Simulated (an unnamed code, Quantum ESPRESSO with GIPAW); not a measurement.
# From a shielding tensor to span, skew and asymmetry: 1H in NaOH

A GIPAW calculation (PBEsol, plane-wave PAW, Quantum ESPRESSO with GIPAW in a patched development version; no macroscopic shape term) gives this shielding tensor, in ppm and Cartesian axes, for one H site of NaOH (atom 5; bound to O; site symmetry m):

```
     19.802        0.000        2.114
      0.000       21.752        0.000
      2.247        0.000       36.827
```

The cell is the P2_1/m form of a database entry, atoms relaxed, static and at 0 K.

Reference lines, from the same functional and files: 1H: δ = (29.97 − σ) / 1.233, zero at TMS, fitted to 10 measured values, from Ca(BH4)2, Ca(OH)2, CsH2PO4, LiBH4, LiH, MgH2, NaH and NH4H2PO4, with a scatter of 0.56 ppm r.m.s. (this compound left out), with σ taken with the shape term of a sphere (7.3 ppm here). Kinds of site that fitted badly were split off after the misses were seen, so the scatter is that of the points kept.

**Task.** Find the isotropic shielding, the principal values, span and skew, and the reduced anisotropy and asymmetry, and turn them into shifts.

1. The isotropic value is a third of the trace: (19.802 + 21.752 + 36.827) / 3 = 26.13 ppm.

2. Line positions depend to first order on the symmetric part alone, (σ + σᵀ)/2. The antisymmetric part, at most 0.07 ppm here, drops out. Less the isotropic value, the symmetric part is

```
     -6.325        0.000        2.180
      0.000       -4.375        0.000
      2.180        0.000       10.700
```

3. For this traceless matrix D, let p = tr(D²)/6 = 30.52 and q = det(D)/2 = 158.4. With φ = arccos(q / p^(3/2)) / 3 = 6.68°, the eigenvalues are 2√p cos(φ + 120°·m): 10.97, -4.38 and -6.60. So σ11 = 19.53, σ22 = 21.75 and σ33 = 37.10 ppm.

4. Span Ω = σ33 − σ11 = 17.57 ppm. Skew κ = 3(σ_iso − σ22)/Ω = 0.75.

5. In the Haeberlen order, zz is the value farthest from σ_iso (37.10), yy the nearest (21.75). The reduced anisotropy is σ_zz − σ_iso = 10.97 ppm and η = (σ_yy − σ_xx)/(σ_zz − σ_iso) = 0.20.

6. On the shift scale δ = (29.97 − σ − 7.26) / 1.233: δ_iso = -2.77 ppm, δ11 = 2.58, δ22 = 0.78, δ33 = -11.68 ppm. From the shielding alone, a static powder pattern of a rigid site has its edges at δ11 and δ33 and its peak at δ22; dipolar couplings among these abundant spins would blur it. The line's scatter, 0.56 ppm, is the least error to expect on δ_iso. The slope was fitted to isotropic values, so its use on principal values is an assumption. The sphere's term is a rough estimate taken as isotropic; its anisotropy can move the principal values by a few ppm, most in hexagonal and trigonal cells, where this build's susceptibility is unreliable.

Wall times in the study that this comes from, which may hold more runs than are used here (PBEsol, NaHO, 6 atoms, k-mesh 7×7×4, cutoff 75 Ry), all on 4 MPI ranks of Arm Neoverse V1, shared host:

| program | run | wall time |
| --- | --- | --- |
| Quantum ESPRESSO's pw.x | SCF | 64 s |
| Quantum ESPRESSO's gipaw.x | NMR shieldings | 11 min |

Each time is that of one step. Some steps read the files of earlier runs, which need not all be listed here.

[Banner, clock, file and message-heading lines were taken out of the pw.x and gipaw.x logs.]

[Logs are printed without paths, hosts, clocks, repeated set-up lines and the standing remarks that a program may print on its own settings, such as how far it seeks lower states.]

[Hosts, paths, dates, database ids (printed as entryN), source tags and the programs' standing remarks are cut or masked in the printed files.]

[This study's Quantum ESPRESSO runs used a patched development version (8.0dev).]
